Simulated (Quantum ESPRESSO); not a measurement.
# Collinear magnetic orders of CrPbO3 with Quantum ESPRESSO

A self-consistent run ends on one state, which hangs on the start. Several orders of CrPbO3 are started in Quantum ESPRESSO and their energies compared.

Program: Quantum ESPRESSO 7.5. Level of theory: PBE with U = 3.5 eV on Cr d (ortho-atomic projectors); plane waves with GBRV 1.5 PBE potentials, no spin-orbit coupling. Results are calculated unless marked as measured.

**Measured values to reproduce.**

For PbCrO3, cubic perovskite (earlier literature sample), “Unraveling structural, electronic, and magnetic ambiguities in Pb1-deltaCrO3 with an insulating charge-transfer band structure” (2024, arxiv:2410.11649) quotes earlier work: moment (ordered Cr moment from earlier neutron diffraction) 2.2 μB [literature value quoted from earlier neutron diffraction; measurement temperature not …].

Most raw output is cut from this account.

## 1. Set-up

It takes space group Pm-3m (No. 221, cubic). The conventional cell has a = 4.011 Å, b = 4.011 Å, c = 4.011 Å, α = 90.00°, β = 90.00°, γ = 90.00°. Nearest to Cr lie 6 O at 2.01 Å. Nearest to Pb lie 12 O at 2.84 Å. Nearest to O lie 2 Cr at 2.01 Å. Farther neighbours and most contacts between anions are not listed.

Structure file:

```cif
data_structure
_symmetry_space_group_name_H-M 'P 1'
_symmetry_Int_Tables_number 1
_cell_length_a 4.0112
_cell_length_b 4.0112
_cell_length_c 4.0112
_cell_angle_alpha 90.000
_cell_angle_beta 90.000
_cell_angle_gamma 90.000
_cell_volume 64.54
loop_
_atom_site_label
_atom_site_type_symbol
_atom_site_fract_x
_atom_site_fract_y
_atom_site_fract_z
_atom_site_occupancy
Cr1 Cr 0.00000 0.00000 0.00000 1
Pb2 Pb 0.50000 0.50000 0.50000 1
O3 O 0.00000 0.00000 0.50000 1
O4 O 0.00000 0.50000 0.00000 1
O5 O 0.50000 0.00000 0.00000 1
```

The cell comes from Materials Project 2023-11-01, a database of computed structures, and need not be the stable phase.

## 2. Start 1: ferro +

The signs are those of the starting moments on the seeded atoms, the atoms that are given a moment.

Contents of pw.in:

```
&CONTROL
  calculation = 'scf'
  prefix = 'pwscf'
  outdir = './tmp'
  pseudo_dir = './pseudo'
  disk_io = 'nowf'
/
&SYSTEM
  ibrav = 0
  celldm(1) = 8
  nat = 5
  ntyp = 3
  ecutwfc = 40
  ecutrho = 280
  nbnd = 34
  occupations = 'smearing'
  smearing = 'fd'
  degauss = 0.00367493
  nspin = 2
  starting_magnetization(1) = 0.2143
  starting_magnetization(2) = 0
  starting_magnetization(3) = 0
/
&ELECTRONS
  conv_thr = 1d-08
  electron_maxstep = 150
  mixing_beta = 0.3
/
ATOMIC_SPECIES
Cr     51.9961 cr_pbe_v1.5.uspp.F.UPF
Pb    207.2000 pb_pbe_v1.uspp.F.UPF
O      15.9990 o_pbe_v1.2.uspp.F.UPF
CELL_PARAMETERS alat
   0.9475086788874    0.0000000000000    0.0000000000000
   0.0000000000000    0.9475086788874    0.0000000000000
   0.0000000000000    0.0000000000000    0.9475086788874
ATOMIC_POSITIONS crystal
Cr      0.0000000000    0.0000000000    0.0000000000
Pb      0.5000000000    0.5000000000    0.5000000000
O       0.0000000000    0.0000000000    0.5000000000
O       0.0000000000    0.5000000000    0.0000000000
O       0.5000000000    0.0000000000    0.0000000000
K_POINTS automatic
6 6 6 0 0 0
HUBBARD {ortho-atomic}
U Cr-3d 3.5000
```

Run with:

```bash
OMP_NUM_THREADS=1 mpirun -n 4 pw.x -nk 4 -in pw.in > pw.out
```

The job ended after 13 s (4 MPI ranks of Intel Xeon 6975P-C (Granite Rapids), shared host; peak memory 0.47 GiB).

Spin moment in the atom's sphere by atom:

```
atom  spin moment in the atom's sphere (μB)
 Cr1                                   2.27
 Pb2                                  -0.04
  O3                                  -0.21
  O4                                  -0.21
  O5                                  -0.21
```

Read from the output:

* smearing term TS: 0.02486 eV
* magnetization: 2.001 μB
* absolute magnetization: 3.435 μB
* final state: ferromagnetic

## 3. Run 2 (antiferro q=(0,0,1/2) +−)

This order needs a doubled cell of 10 atoms. The wavevector q is in fractions of the reciprocal vectors of the crystal's primitive cell, as the cells of these inputs are built from it; moments change sign between cells as cos(2π q·R).

Contents of pw.in:

```
&CONTROL
  calculation = 'scf'
  prefix = 'pwscf'
  outdir = './tmp'
  pseudo_dir = './pseudo'
  disk_io = 'nowf'
/
&SYSTEM
  ibrav = 0
  celldm(1) = 8
  nat = 10
  ntyp = 4
  ecutwfc = 40
  ecutrho = 280
  nbnd = 60
  occupations = 'smearing'
  smearing = 'fd'
  degauss = 0.00367493
  nspin = 2
  starting_magnetization(1) = 0.2143
  starting_magnetization(2) = -0.2143
  starting_magnetization(3) = 0
  starting_magnetization(4) = 0
/
&ELECTRONS
  conv_thr = 2d-08
  electron_maxstep = 150
  mixing_beta = 0.3
/
ATOMIC_SPECIES
Cr1    51.9961 cr_pbe_v1.5.uspp.F.UPF
Cr2    51.9961 cr_pbe_v1.5.uspp.F.UPF
Pb    207.2000 pb_pbe_v1.uspp.F.UPF
O      15.9990 o_pbe_v1.2.uspp.F.UPF
CELL_PARAMETERS alat
   0.9475086788874    0.0000000000000    0.0000000000000
   0.0000000000000    0.9475086788874    0.0000000000000
   0.0000000000000    0.0000000000000    1.8950173577747
ATOMIC_POSITIONS crystal
Cr1     0.0000000000    0.0000000000    0.0000000000
Cr2     0.0000000000    0.0000000000    0.5000000000
Pb      0.5000000000    0.5000000000    0.2500000000
Pb      0.5000000000    0.5000000000    0.7500000000
O       0.0000000000    0.0000000000    0.2500000000
O       0.0000000000    0.0000000000    0.7500000000
O       0.0000000000    0.5000000000    0.0000000000
O       0.0000000000    0.5000000000    0.5000000000
O       0.5000000000    0.0000000000    0.0000000000
O       0.5000000000    0.0000000000    0.5000000000
K_POINTS automatic
6 6 3 0 0 0
HUBBARD {ortho-atomic}
U Cr1-3d 3.5000
U Cr2-3d 3.5000
```

Wall time 81 s (4 MPI ranks); peak memory 0.92 GiB.

Spin moment in the atom's sphere by atom:

```
atom  spin moment in the atom's sphere (μB)
 Cr1                                   2.25
 Cr2                                  -2.25
 Pb3                                   0.00
 Pb4                                   0.00
  O5                                   0.00
  O6                                   0.00
  O7                                  -0.17
  O8                                   0.17
  O9                                  -0.17
 O10                                   0.17
```

Numbers from this step:

| Quantity | Value |
| --- | --- |
| smearing term TS | 0.07155 eV |
| magnetization | 0 μB |
| absolute magnetization | 6.241 μB |
| final state | antiferromagnetic |

## 4. Run 3 (antiferro q=(1/2,1/2,1/2) +−)

This order needs a doubled cell of 10 atoms.

Contents of pw.in:

```
&CONTROL
  calculation = 'scf'
  prefix = 'pwscf'
  outdir = './tmp'
  pseudo_dir = './pseudo'
  disk_io = 'nowf'
/
&SYSTEM
  ibrav = 0
  celldm(1) = 8
  nat = 10
  ntyp = 4
  ecutwfc = 40
  ecutrho = 280
  nbnd = 60
  occupations = 'smearing'
  smearing = 'fd'
  degauss = 0.00367493
  nspin = 2
  starting_magnetization(1) = 0.2143
  starting_magnetization(2) = -0.2143
  starting_magnetization(3) = 0
  starting_magnetization(4) = 0
/
&ELECTRONS
  conv_thr = 2d-08
  electron_maxstep = 150
  mixing_beta = 0.3
/
ATOMIC_SPECIES
Cr1    51.9961 cr_pbe_v1.5.uspp.F.UPF
Cr2    51.9961 cr_pbe_v1.5.uspp.F.UPF
Pb    207.2000 pb_pbe_v1.uspp.F.UPF
O      15.9990 o_pbe_v1.2.uspp.F.UPF
CELL_PARAMETERS alat
   1.8950173577747    0.0000000000000    0.0000000000000
   0.9475086788874    0.9475086788874    0.0000000000000
   0.9475086788874    0.0000000000000    0.9475086788874
ATOMIC_POSITIONS crystal
Cr1     0.0000000000    0.0000000000    0.0000000000
Cr2     0.5000000000    0.0000000000    0.0000000000
Pb      0.7500000000    0.5000000000    0.5000000000
Pb      0.2500000000    0.5000000000    0.5000000000
O       0.7500000000    0.0000000000    0.5000000000
O       0.2500000000    0.0000000000    0.5000000000
O       0.7500000000    0.5000000000    0.0000000000
O       0.2500000000    0.5000000000    0.0000000000
O       0.2500000000    0.0000000000    0.0000000000
O       0.7500000000    0.0000000000    0.0000000000
K_POINTS automatic
3 6 6 0 0 0
HUBBARD {ortho-atomic}
U Cr1-3d 3.5000
U Cr2-3d 3.5000
```

Elapsed: 54 s, on 4 MPI ranks; peak memory 0.8 GiB.

Spin moment in the atom's sphere by atom:

```csv
atom,spin moment in the atom's sphere (μB)
Cr1,2.27
Cr2,-2.27
Pb3,0.00
Pb4,0.00
O5,0.00
O6,0.00
O7,0.00
O8,0.00
O9,0.00
O10,0.00
```

Numbers from this step:

| Quantity | Value |
| --- | --- |
| smearing term TS | 0.08413 eV |
| magnetization | 0 μB |
| absolute magnetization | 5.745 μB |
| final state | antiferromagnetic |

## 5. Start 4: antiferro q=(0,1/2,1/2) +−

This order needs a doubled cell of 10 atoms.

Contents of pw.in:

```
&CONTROL
  calculation = 'scf'
  prefix = 'pwscf'
  outdir = './tmp'
  pseudo_dir = './pseudo'
  disk_io = 'nowf'
/
&SYSTEM
  ibrav = 0
  celldm(1) = 8
  nat = 10
  ntyp = 4
  ecutwfc = 40
  ecutrho = 280
  nbnd = 60
  occupations = 'smearing'
  smearing = 'fd'
  degauss = 0.00367493
  nspin = 2
  starting_magnetization(1) = 0.2143
  starting_magnetization(2) = -0.2143
  starting_magnetization(3) = 0
  starting_magnetization(4) = 0
/
&ELECTRONS
  conv_thr = 2d-08
  electron_maxstep = 150
  mixing_beta = 0.3
/
ATOMIC_SPECIES
Cr1    51.9961 cr_pbe_v1.5.uspp.F.UPF
Cr2    51.9961 cr_pbe_v1.5.uspp.F.UPF
Pb    207.2000 pb_pbe_v1.uspp.F.UPF
O      15.9990 o_pbe_v1.2.uspp.F.UPF
CELL_PARAMETERS alat
   0.9475086788874    0.0000000000000    0.0000000000000
   0.0000000000000    1.8950173577747    0.0000000000000
   0.0000000000000    0.9475086788874    0.9475086788874
ATOMIC_POSITIONS crystal
Cr1     0.0000000000    0.0000000000    0.0000000000
Cr2     0.0000000000    0.5000000000    0.0000000000
Pb      0.5000000000    0.0000000000    0.5000000000
Pb      0.5000000000    0.5000000000    0.5000000000
O       0.0000000000    0.7500000000    0.5000000000
O       0.0000000000    0.2500000000    0.5000000000
O       0.0000000000    0.2500000000    0.0000000000
O       0.0000000000    0.7500000000    0.0000000000
O       0.5000000000    0.0000000000    0.0000000000
O       0.5000000000    0.5000000000    0.0000000000
K_POINTS automatic
6 3 6 0 0 0
HUBBARD {ortho-atomic}
U Cr1-3d 3.5000
U Cr2-3d 3.5000
```

It took 1.8 min on 4 MPI ranks; peak memory 0.95 GiB; 7.1 min of CPU time.

Numbers from this step:

```
smearing term TS       : 0.06151 eV
magnetization          : 0 μB
absolute magnetization : 6.18 μB
final state            : antiferromagnetic
largest moment         : 2.264 μB
```

## 6. Run 5 (no spin polarisation)

Contents of pw.in:

```
&CONTROL
  calculation = 'scf'
  prefix = 'pwscf'
  outdir = './tmp'
  pseudo_dir = './pseudo'
  disk_io = 'nowf'
/
&SYSTEM
  ibrav = 0
  celldm(1) = 8
  nat = 5
  ntyp = 3
  ecutwfc = 40
  ecutrho = 280
  nbnd = 32
  occupations = 'smearing'
  smearing = 'fd'
  degauss = 0.00367493
/
&ELECTRONS
  conv_thr = 1d-08
  electron_maxstep = 150
  mixing_beta = 0.3
/
ATOMIC_SPECIES
Cr     51.9961 cr_pbe_v1.5.uspp.F.UPF
Pb    207.2000 pb_pbe_v1.uspp.F.UPF
O      15.9990 o_pbe_v1.2.uspp.F.UPF
CELL_PARAMETERS alat
   0.9475086788874    0.0000000000000    0.0000000000000
   0.0000000000000    0.9475086788874    0.0000000000000
   0.0000000000000    0.0000000000000    0.9475086788874
ATOMIC_POSITIONS crystal
Cr      0.0000000000    0.0000000000    0.0000000000
Pb      0.5000000000    0.5000000000    0.5000000000
O       0.0000000000    0.0000000000    0.5000000000
O       0.0000000000    0.5000000000    0.0000000000
O       0.5000000000    0.0000000000    0.0000000000
K_POINTS automatic
6 6 6 0 0 0
HUBBARD {ortho-atomic}
U Cr-3d 3.5000
```

It took 6.8 s on 4 MPI ranks; peak memory 0.41 GiB.

Numbers from this step:

| Property | Result |
| --- | --- |
| smearing term TS | 0.05145 eV |
| final state | non-magnetic (no spin polarisation) |

## 7. Ranking

An order is kept where moments of 0.15 μB or more survive with the typed signs; meshes match where a doubled cell samples the same k points as the first cell.

Orders:

| start | final state | typed order kept | energy over the lowest (meV a seeded atom) | largest site moment (μB) | net moment (μB a cell of the first run) | mesh matched | CPU time (s) |
| --- | --- | --- | --- | --- | --- | --- | --- |
| ferro + | ferromagnetic | yes | 0 | 2.272 | 2.001 | yes | 52.02 |
| antiferro q=(0,0,1/2) +- | antiferromagnetic | yes | 84.64 | 2.247 | 0 | yes | 322.7 |
| antiferro q=(1/2,1/2,1/2) +- | antiferromagnetic | yes | 101.3 | 2.271 | 0 | yes | 214.4 |
| antiferro q=(0,1/2,1/2) +- | antiferromagnetic | yes | 75.4 | 2.264 | 5.53e-4 | yes | 423.9 |
| no spin polarisation | non-magnetic | - | 1979 | 0 | 0 | yes | 25.55 |

## 8. Occupations of the corrected shells in the lowest state

Occupations of the Hubbard shells:

| block | type | shell | spin | electrons | occupation numbers |
| --- | --- | --- | --- | --- | --- |
| 1 | Cr | 3d | up | 3.378 | 0.318 0.318 0.914 0.914 0.914 |
| 1 | Cr | 3d | down | 0.6499 | 0.075 0.075 0.075 0.212 0.212 |

## 9. Results

| Item | Value |
| --- | --- |
| lowest state found | ferromagnetic (from ferro +) |
| largest site moment | 2.27 μB |
| next state with moments | antiferromagnetic, 75.4 meV a seeded atom higher |
| state without moments (under the same U) | 1979 meV a seeded atom higher |

In words: Under a U the spinless run pays the Hubbard penalty of a partly filled shell, so its energy overstates what forming the moments gains. This is the lowest of 5 collinear or spinless starts, no proof of the ground state. A computed site moment is spin alone and hangs on the region that is counted: the program's spheres do not touch and miss the tail of the moment. Measured moments hold any orbital part as well, and belong to the order of the sample, which need not be the order of this run. The smearing term is large for its width, so states at the Fermi level are partly filled: at this level the cell is a metal or has a gap of a few widths at most. In another run degenerate orbitals of a corrected shell are partly filled, so under the U its energy may be too high.

Comparison with the measured values:

```
        quantity  measured  in the sphere  projected shell
moment (Cr) (μB)       2.2  2.27 (+3.3 %)   2.73 (+24.0 %)
```

Measured values from arxiv:2410.11649 (2024).

Verdict: For the moment, of the levels listed nearest comes in the sphere (+3.3 %) and farthest projected shell (+24.0 %). No cell relaxation is part of this session.

[Logs and program files are shortened in this print: banners, set-up blocks, solver, clock and traceback lines can be left out without a mark of their own.]

[Logs are printed without paths, hosts, clocks, repeated set-up lines and the standing remarks that a program may print on its own settings, such as how far it seeks lower states.]

[Hosts, paths, dates, database ids (printed as entryN), source tags and the programs' standing remarks are cut or masked in the printed files.]

[Where a cell is said to come from a database of computed structures, the database is the Materials Project.]
